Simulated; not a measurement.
# GaSe (model structure) sheet: optical absorption, part 2 of 2

A sheet has no bulk dielectric constant, so the results for GaSe (model structure) are given per area. The structure is a model built here, which may or may not match a known phase.

DFT, PBE, plane-wave PAW, default files, scalar-relativistic, independent-particle optical response without local fields.

So far: The starting structure; Relaxation.

## 3. Ground state and bands

The self-consistent density comes first; it also tells whether there is a gap, which decides the occupations and the need for a Drude term.

This step: DFT, PBE, plane-wave PAW, default files, scalar-relativistic, ground state.

The cell differs from the one that the last finished run ended in (c 29.566 → 18.220 Å).

input.yaml

```yaml
crystal:
  lattice:
    - [5.3415415855, 0.1565804923, 0.0]
    - [-4.0767426293, 3.4549607081, 0.0]
    - [0.0, 0.0, 18.22]
  atoms:
    - { symbol: Se, position: [0.5956445942, 0.4043554058, 0.4116564578] }
    - { symbol: Se, position: [0.1709925558, 0.8290074442, 0.5883435422] }
    - { symbol: Ga, position: [0.003112885, -0.003112885, 0.4838482129] }
    - { symbol: Ga, position: [0.763524265, 0.236475735, 0.5161517871] }
kpoints:
  mp_grid: { grid: [8, 8, 1] }
  band_path:
    path:
      - [0.0, 0.0, 0.0]
      - [-0.28676051, -0.28676051, 0.0]
      - [0.28676051, -0.71323949, 0.0]
      - [0.5, -0.5, 0.0]
      - [0.0, 0.0, 0.0]
    npoints: 15
scf:
  occupations: { method: fermi_dirac, width: 0.05 }
  n_extra_bands: 8
hamiltonian:
  xc: pbe
  pseudopotentials: { kind: paw }
output:
  forces: true
  stress: true
  populations: true
  write_bands: true
```

Run with:

```
> dft run input.yaml --threads 4 --pin off --max-ram 8192MiB --backend cpu --events-out ev --progress --plain --runs-dir out
```

Numbers of over 12 decimals in the logs are rounded to 6 here.

Output:

```text
[...]
Crystal: 4 atoms, lattice volume = 347.877 Å³
Basis set: ecut = 420 eV, 6779 PW (Γ), exchange–correlation on 72×72×250 points (8 copies of the dense FFT grid, shifted against one another)
Bands: 37, of which v1, the nominal top of the filled ones, is band 29 counted from 1 (28 counted from 0)
Symmetry: 4 space group operations
[...]
k-points: 21 of 64
[...]
SCF iter   1: F=—  HF=-18506.365254 eV  |F-HF|=—  |Δ(HF+E_count)|=         —  Δρ=1.11e-3  dr2=5.03e-3  ethr=1.77e-3  ⟨swp⟩=7.2  Hψ=3317  notcnv=0  defer=8
[...]
SCF iter   8: F=-18506.363658 eV  HF=-18506.363658 eV  |F-HF|=6.81e-9  |Δ(HF+E_count)|=   3.74e-8  Δρ=4.74e-7  dr2=7.24e-10  ethr=2.23e-11  ⟨swp⟩=4.7  Hψ=3138  notcnv=0
SCF 1 converged in 8 iterations: F = -18506.363658 eV  dr2 = 7.24e-10
[...]
NSCF: frozen V_eff on 61 k-points
SCF converged after 8 iterations
an eigenvalue changed by more than its tolerance at an iteration that met the thresholds in force, so the SCF went on 1 time: the last check found none over its tolerance
Free energy (F): -18506.363658 eV
[...]
Internal energy: -18506.363658 eV  (E = F + TS)
E sigma→0 (E₀):  -18506.363658 eV
Entropy (-TS):   -0.000000 eV (-0.000 meV/atom)
Fermi energy:    -1.085959 eV
[...]
--- Forces (eV/Å), atoms counted from 1 ---
  atom   1  Se     0.00010951    -0.00003835    -0.00299414
  atom   2  Se    -0.00010951     0.00003835     0.00299414
  atom   3  Ga    -0.00066239     0.00023198    -0.00382587
  atom   4  Ga     0.00066239    -0.00023198     0.00382587
  max |Σ_I F_I| component: 0.00e0 eV/Å
--- Stress (GPa, compression-positive) ---
        0.001478      -0.004272       0.000014
       -0.004272      -0.009224      -0.000005
        0.000014      -0.000005       0.005411
  P = ⅓ Tr σ = -0.0008 GPa (-0.008 kbar)
--- Band table (eV; the first three rows and the last of 21) ---
  k-point 0: bands = [... 25 lower, -3.7679, -3.3352, -3.1640, -2.8504, -0.2487, 0.1896, 1.6993, 2.5817, ... 4 higher]
  k-point 1: bands = [... 25 lower, -4.3301, -3.4765, -3.2560, -3.1219, 0.2733, 0.5390, 1.7928, 2.3200, ... 4 higher]
  k-point 2: bands = [... 25 lower, -4.4140, -3.9710, -3.4654, -3.2211, 0.4529, 0.9101, 1.7266, 2.8917, ... 4 higher]
  k-point 20: bands = [... 25 lower, -4.0032, -3.1043, -2.7642, -1.8897, 0.5480, 0.6072, 2.6602, 2.8550, ... 4 higher]
--- Löwdin populations: 4 sites ---
  site symbol       q [e]
     0     Se     16.1093
     1     Se     16.1093
     2     Ga     12.8154
     3     Ga     12.8154
  spilling = 0.002595 (of n_electrons = 58.000000)
```

Wall time 9.3 s (4 threads of Intel Xeon Platinum 8488C (Sapphire Rapids), shared host); peak memory 1 GiB; 34 s of CPU time.

This step gave:

| Item | Value |
| --- | --- |
| free energy | -18506.3637 eV |
| Fermi energy | -1.086 eV |
| gap by band count | 1.633 eV |
| electrons | 58 |
| symmetry operations | 4 |
| gap on the path | 1.616 eV |
| least direct gap on the path | 2.075 eV |

There is a gap, 1.62 eV on the path, so no carriers' term is needed.

Electronic bands along the path, in eV, zero at the Fermi level; v1 is the highest filled band, c1 the lowest empty one:

```csv
point,v4,v3,v2,v1,c1,c2,c3,c4
Γ,-2.68,-2.25,-2.08,-1.76,0.84,1.28,2.79,3.67
0.47 of the way,-3.45,-3.03,-2.68,-2.19,1.54,1.94,2.51,4.03
X,-3.40,-2.84,-2.61,-1.77,1.41,2.53,3.18,3.43
0.53 of the way,-3.58,-3.05,-2.83,-2.05,1.43,2.20,3.53,3.54
A1,-3.40,-2.84,-2.61,-1.77,1.41,2.53,3.18,3.43
0.47 of the way,-3.66,-2.70,-2.03,-0.95,2.27,3.12,3.41,3.57
Y,-2.92,-2.02,-1.68,-0.80,1.63,1.69,3.75,3.94
0.47 of the way,-2.82,-2.04,-1.71,-1.48,0.84,2.14,2.58,4.11
Γ,-2.68,-2.25,-2.08,-1.76,0.84,1.28,2.79,3.67
```

## 4. Spectrum

With the density converged, the vertical transitions are summed over the zone.

This step: DFT, PBE, plane-wave PAW, default files, scalar-relativistic, independent-particle optical response without local fields.

input.yaml, the sections that differ from step 3:

```yaml
kpoints:
  mp_grid: { grid: [8, 8, 1] }
scf:
  occupations: { method: fixed }
output:
  optics:
    e_range: [0, 12]
    de: 0.05
    sigma: 0.1
    nscf_kmesh: { grid: [14, 14, 1] }
    bands: { spectra_wanted_up_to: 12 }
# crystal, hamiltonian: as in step 3
```

Output:

```text
[...]
Crystal: 4 atoms, lattice volume = 347.877 Å³
Basis set: ecut = 420 eV, 6779 PW (Γ)
Bands: 35, of which v1, the nominal top of the filled ones, is band 29 counted from 1 (28 counted from 0)
Symmetry: 4 space group operations
[...]
k-points: 21 of 64
[...]
SCF iter   1: F=—  HF=-18506.364911 eV  |F-HF|=—  |Δ(HF+E_count)|=         —  Δρ=1.06e-3  dr2=4.66e-3  ethr=1.77e-3  ⟨swp⟩=5.4  Hψ=2510  notcnv=0  defer=84
[...]
SCF iter  10: F=-18506.363762 eV  HF=-18506.363762 eV  |F-HF|=2.91e-11  |Δ(HF+E_count)|=  1.82e-10  Δρ=1.94e-8  dr2=1.40e-12  ethr=1.00e-12  ⟨swp⟩=12.4  Hψ=3086  notcnv=0
SCF 1 converged in 10 iterations: F = -18506.363762 eV  dr2 = 1.40e-12
[...]
output.optics: what the bands over the 77 summed would add to eps1, eps2 and the energy-loss function is held between a lower and an upper bound (8 Lanczos steps). eps1, eps2 and their loss function (loss_summed_bands) are given on every row as the summed bands alone make them. Along an axis, on a row where the two bounds hold the loss function to about 1 % of the greater of itself and 0.5 % of |1/eps|, its cell (loss_completed) is given, with the completed eps1 and eps2 that it is formed of (a cell that is left empty reads nan in the table and null in the record). The two bounds hold it so along every axis on all 241 rows up to 12.000 eV. [rest of the remark cut]
SCF converged after 10 iterations
Free energy (F): -18506.363762 eV
[...]
Internal energy: -18506.363762 eV  (E = F + TS)
E sigma→0 (E₀):  -18506.363762 eV
Fermi energy:    -1.889677 eV
[...]
--- Band table (eV; the first three rows and the last of 21) ---
  k-point 0: bands = [... 25 lower, -3.7679, -3.3352, -3.1640, -2.8504, -0.2487, 0.1896, 1.6994, 2.5817, ... 2 higher]
  k-point 1: bands = [... 25 lower, -4.3301, -3.4765, -3.2560, -3.1219, 0.2733, 0.5390, 1.7929, 2.3199, ... 2 higher]
  k-point 2: bands = [... 25 lower, -4.4140, -3.9710, -3.4654, -3.2211, 0.4529, 0.9101, 1.7266, 2.8919, ... 2 higher]
  k-point 20: bands = [... 25 lower, -4.0032, -3.1043, -2.7641, -1.8897, 0.5480, 0.6072, 2.6602, 2.8550, ... 2 higher]
```

Run time: 76 s. Hardware: 4 threads; peak memory 2.3 GiB.

Read-outs, printed or worked out from the files:

* static polarisability along x: 3.376 Å
* onset (0.5 % absorbance, or the direct gap if higher): 2.076 eV
* strongest absorbance peak: 3.188 eV
* peak absorbance: 16.15 %
* least direct gap on the mesh: 2.076 eV
* bands summed: 77
* spectra valid up to: 17.34 eV
* program's estimate of the k-sum error in Im epsilon: 0.13 %
* electrons in the f-sum: 18.83

The absorbance of the free sheet has structure finer than the step of the table below, so its rows give means over 0.5 eV, whole bins alone (the curve runs from 0 to 12 eV). Peaks (eV: height): E ∥ x 3.20: 16.1, 4.20: 12.8, 5.15: 16.0, 6.35: 12.5, 7.50: 10.2, 8.90: 8.70, 11.10: 7.00; E ∥ y 4.85: 22.0, 6.25: 12.8, 7.45: 9.76.

Table of absorbance of the free sheet by photon energy; means over each step:

| photon energy (eV) | E ∥ x (%) | E ∥ y (%) |
| --- | --- | --- |
| 1.5 | 0 | 0 |
| 2.0 | 1.20 | 0.154 |
| 2.5 | 3.63 | 1.14 |
| 3.0 | 8.92 | 2.87 |
| 3.5 | 8.86 | 8.23 |
| 4.0 | 9.67 | 12.5 |
| 4.5 | 8.43 | 17.8 |
| 5.0 | 13.2 | 19.3 |
| 5.5 | 11.4 | 13.2 |
| 6.0 | 11.2 | 10.6 |
| 6.5 | 11.7 | 10.2 |
| 7.0 | 8.32 | 7.46 |
| 7.5 | 9.20 | 8.69 |
| 8.0 | 6.19 | 7.56 |
| 8.5 | 6.39 | 5.57 |
| 9.0 | 7.20 | 5.77 |
| 9.5 | 4.89 | 5.35 |
| 10.0 | 4.89 | 5.49 |
| 10.5 | 4.71 | 3.38 |
| 11.0 | 5.92 | 3.21 |
| 11.5 | 3.58 | 2.51 |

The Im polarisability per area has structure finer than the step of the table below, so its rows give means over 0.5 eV, whole bins alone (the curve runs from 0 to 12 eV). Peaks (eV: height): E ∥ x 3.20: 9.51, 4.20: 5.50, 5.15: 5.88; E ∥ y 3.65: 6.35, 4.85: 9.30.

The Im polarisability per area by photon energy; means over each step:

```
photon energy (eV)  E ∥ x (Å)  E ∥ y (Å)
               1.5          0          0
               2.0      0.901      0.113
               2.5       2.37      0.706
               3.0       5.20       1.54
               3.5       4.44       4.07
               4.0       4.21       5.69
               4.5       3.25       7.68
               5.0       4.81       7.71
               5.5       3.71       4.41
               6.0       3.31       3.10
               6.5       3.21       2.78
               7.0       2.04       1.82
               7.5       2.13       2.00
               8.0       1.30       1.62
               8.5       1.26       1.09
               9.0       1.36       1.07
               9.5      0.852      0.937
              10.0      0.809      0.914
              10.5      0.740      0.526
              11.0      0.899      0.474
              11.5      0.509      0.353
```

Re polarisability per area against photon energy:

```csv
photon energy (eV),E ∥ x (Å),E ∥ y (Å)
0.0,3.38,3.19
0.5,3.44,3.24
1.0,3.65,3.37
1.5,4.12,3.64
2.0,6.01,4.26
2.5,4.95,5.22
3.0,7.36,5.74
3.5,1.01,8.24
4.0,2.49,3.65
4.5,0.857,4.03
5.0,1.27,-2.18
5.5,-0.954,-2.54
6.0,-0.308,-1.28
6.5,-1.45,-2.30
7.0,-1.36,-1.60
7.5,-1.17,-1.43
8.0,-1.48,-1.64
8.5,-0.619,-1.33
9.0,-1.46,-1.31
9.5,-1.11,-1.15
10.0,-0.876,-1.18
10.5,-0.781,-1.18
11.0,-0.693,-0.965
11.5,-0.983,-0.959
12.0,-0.775,-0.779
```

## 5. Static response with local fields

A static field by perturbation theory: the induced potential is included, and the Born charges come with it.

This step: DFT, PBE, plane-wave PAW, default files, scalar-relativistic, static field response by perturbation theory with local fields.

input.yaml, the sections that differ from step 4:

```yaml
crystal:
  lattice:
    - [5.3415415855, 0.1565804923, 0.0]
    - [-4.0767426293, 3.4549607081, 0.0]
    - [0.0, 0.0, 18.22]
  atoms:
    - { symbol: Se, position: [0.5956445942, 0.4043554058, 0.4116564578] }
    - { symbol: Se, position: [0.1709925558, 0.8290074442, 0.5883435422] }
    - { symbol: Ga, position: [0.003112885, -0.003112885, 0.4838482129] }
    - { symbol: Ga, position: [0.763524265, 0.236475735, 0.5161517871] }
  periodic: [true, true, false]
dielectric: {}
# kpoints, scf, hamiltonian: as in step 4
# output: removed
```

Output:

```text
[...]
Warning: crystal.symmetry: narrowed to the stabiliser of the run's FFT grids — unitary ops 4 → 2. A dielectric: run reduces its k-points by its symmetry operations and, unless it solves one direction alone, fills in the field directions that it does not solve by them, which is exact only for operations that map its FFT grids onto themselves: under any other, a row that it fills in would bear another direction's share of the grids' error, or an atom's Born charges a like atom's. Excluded: 2 operations. The run can therefore solve more perturbations, solve them on more k-points, or both, and cost more. [rest of the remark cut]
[...]
Crystal: 4 atoms, lattice volume = 577.348 Å³
Basis set: ecut = 420 eV, 11267 PW (Γ), exchange–correlation on 72×72×432 points (8 copies of the dense FFT grid, shifted against one another)
Bands: 35, of which v1, the nominal top of the filled ones, is band 29 counted from 1 (28 counted from 0)
Symmetry: 4 space group operations
k-points: 34 of 64 (irreducible under 1 space group operation, time reversal used)
[...]
SCF iter   1: F=—  HF=-18506.365883 eV  |F-HF|=—  |Δ(HF+E_count)|=         —  Δρ=8.08e-4  dr2=4.52e-3  ethr=1.77e-3  ⟨swp⟩=6.7  Hψ=4470  notcnv=0  defer=134
[...]
SCF iter   9: F=-18506.363653 eV  HF=-18506.363653 eV  |F-HF|=1.64e-10  |Δ(HF+E_count)|=   1.19e-8  Δρ=6.44e-8  dr2=5.82e-11  ethr=1.00e-12  ⟨swp⟩=19.7  Hψ=6676  notcnv=0
SCF 1 converged in 9 iterations: F = -18506.363653 eV  dr2 = 5.82e-11
[...]
DFPT response loops at Γ: preconditioner auto → none (the input reference at scf.mixing.eps_inf says where Resta's filter doesn't serve); β = 0.50; Broyden in place of MSR1
── the response to a field inside a basis, on 10×10×1 k-points: an SCF that follows is theirs, and a resumed run solves both again ──
Bands: 30, of which v1, the nominal top of the filled ones, is band 29 counted from 1 (28 counted from 0)
k-points: 30 of 100 (irreducible under 2 space group operations, time reversal used)
[...]
Eigensolver: Dense (30 Hₖ)
SCF iter   1: F=—  HF=-18506.345914 eV  |F-HF|=—  |Δ(HF+E_count)|=         —  Δρ=7.21e-5  dr2=1.21e-5  ethr=1.00e-1
[...]
SCF iter   4: F=-18506.345922 eV  HF=-18506.345922 eV  |F-HF|=2.08e-9  |Δ(HF+E_count)|=   3.87e-7  Δρ=1.33e-6  dr2=1.47e-8  ethr=4.31e-10
SCF 1 converged in 4 iterations: F = -18506.345922 eV  dr2 = 1.47e-8
[...]
SCF converged after 9 iterations
Free energy (F): -18506.363653 eV
[...]
Internal energy: -18506.363653 eV  (E = F + TS)
E sigma→0 (E₀):  -18506.363653 eV
Fermi energy:    -5.351436 eV
[...]
--- Band table (eV; the first three rows and the last of 34) ---
  k-point 0: bands = [... 25 lower, -7.2297, -6.7970, -6.6257, -6.3122, -3.7105, -3.2722, -1.7617 (-1.7616°), -0.8800 (-0.8800°), ... 2 higher]
  k-point 1: bands = [... 25 lower, -7.7919, -6.9383, -6.7177, -6.5837, -3.1885, -2.9228, -1.6687 (-1.6687°), -1.1396 (-1.1396°), ... 2 higher]
  k-point 2: bands = [... 25 lower, -7.8757, -7.4327, -6.9272, -6.6828, -3.0089, -2.5517, -1.7352, -0.5711 (-0.5711°), ... 2 higher]
  k-point 33: bands = [... 25 lower, -7.4650, -6.5661, -6.2259, -5.3514, -2.9137, -2.8546, -0.8015, -0.6065, ... 2 higher]
  ° read free of the cell's end (the report's vacuum.weakly_bound_levels)
--- Dielectric response (ions clamped): 3 representative field directions + reference, inside a basis on a mesh of 100 k-points (Σ response iterations 21) ---
  ε∞ (high-frequency dielectric tensor):
        2.258742    -0.018993    -0.004878
       -0.018993     2.211160     0.001708
       -0.004878     0.001708     1.159628
  α∞ (the layer's polarisability for a field applied outside it; Å, Gaussian; ε∞ is over the cell's 30.238 Å):
        3.028912    -0.045703    -0.011738
       -0.045703     2.914417     0.004111
       -0.011738     0.004111     0.384113
  Born effective charges Z* (e; rows j = field, columns β = displacement):
    site 0:
        -2.37880   -0.01785   -0.16235
        -0.01785   -2.42351    0.05686
        -0.02413    0.00845   -0.19652
    site 1:
        -2.37880   -0.01785   -0.16235
        -0.01785   -2.42351    0.05686
        -0.02413    0.00845   -0.19652
    site 2:
         2.37880    0.01785    0.16235
         0.01785    2.42351   -0.05686
         0.02413   -0.00845    0.19652
    site 3:
         2.37880    0.01785    0.16235
         0.01785    2.42351   -0.05686
         0.02413   -0.00845    0.19652
  Z* charge neutrality: 7.624e-3 e pre-enforcement
  solved inside a basis spanned on kpoints, on 10×10×1 k-points, its susceptibility summed on 12×12×1: ε∞ is read to err by 8.2e-3, Z* by 2.3e-2 e (field_mesh: kpoints solves on kpoints); Z* is corrected for what the basis lacks
```

Wall time 2.1 min (4 threads); peak memory 3.5 GiB.

Numbers from this step:

- static polarisability along x: 3.029 Å

Polarisability per area with local fields (Å):

```
 3.03 -0.05 -0.01
-0.05  2.91  0.00
-0.01  0.00  0.38
```

Diagonal elements. Born, by row:

```
atom  Z*xx (e)  Z*yy (e)  Z*zz (e)
 Se1    -2.379    -2.424    -0.197
 Se2    -2.379    -2.424    -0.197
 Ga3     2.379     2.424     0.197
 Ga4     2.379     2.424     0.197
```

The principal values of the polarisability per area with local fields are 0.38, 2.90 and 3.04 Å.

## 6. Results

```
gap on the path                                                   : 1.62 eV
least direct gap on the path                                      : 2.08 eV
static polarisability along x                                     : 3.38 Å
onset (0.5 % absorbance, or the direct gap if higher)             : 2.08 eV
strongest absorbance peak                                         : 3.19 eV
peak absorbance                                                   : 16.2 %
static polarisability along x (static response with local fields) : 3.03 Å
```

At this level (PBE, independent particles) the GaSe sheet has a static in-plane polarisability of 3.38 Å (3.03 Å with local fields) and absorbs 3.4 % of green light at normal incidence (E ∥ x). The gap is indirect (1.62 eV), so absorption without phonons can begin only at the direct gap of 2.08 eV. Lines 0.1 eV wide carry a tail of absorption under the direct gap, past the threshold already at 2.00 eV. In the base run the highest peak of the absorbance is 16.2 % of normally incident light, at 3.19 eV (E ∥ x, up to 12 eV). With local fields and the functional's kernel the static response is 3.03 against 3.38 for independent particles (-10 %). In the base spectrum excitons and phonon-assisted transitions are missing, and so are local fields; PBE gaps are as a rule too small, which pulls the onset down and the polarisability up. In the base run ε includes the program's bounded estimate of what the bands above those summed add. In the base run the cell is 18.2 Å high, and the in-plane polarisability is (ε − 1) times that height over 4π; a run in another cell uses its own height.

[Logs are printed without paths, hosts, clocks, repeated set-up lines and the standing remarks that a program may print on its own settings, such as how far it seeks lower states.]

[Hosts, paths, dates, database ids (printed as entryN), source tags and the programs' standing remarks are cut or masked in the printed files.]
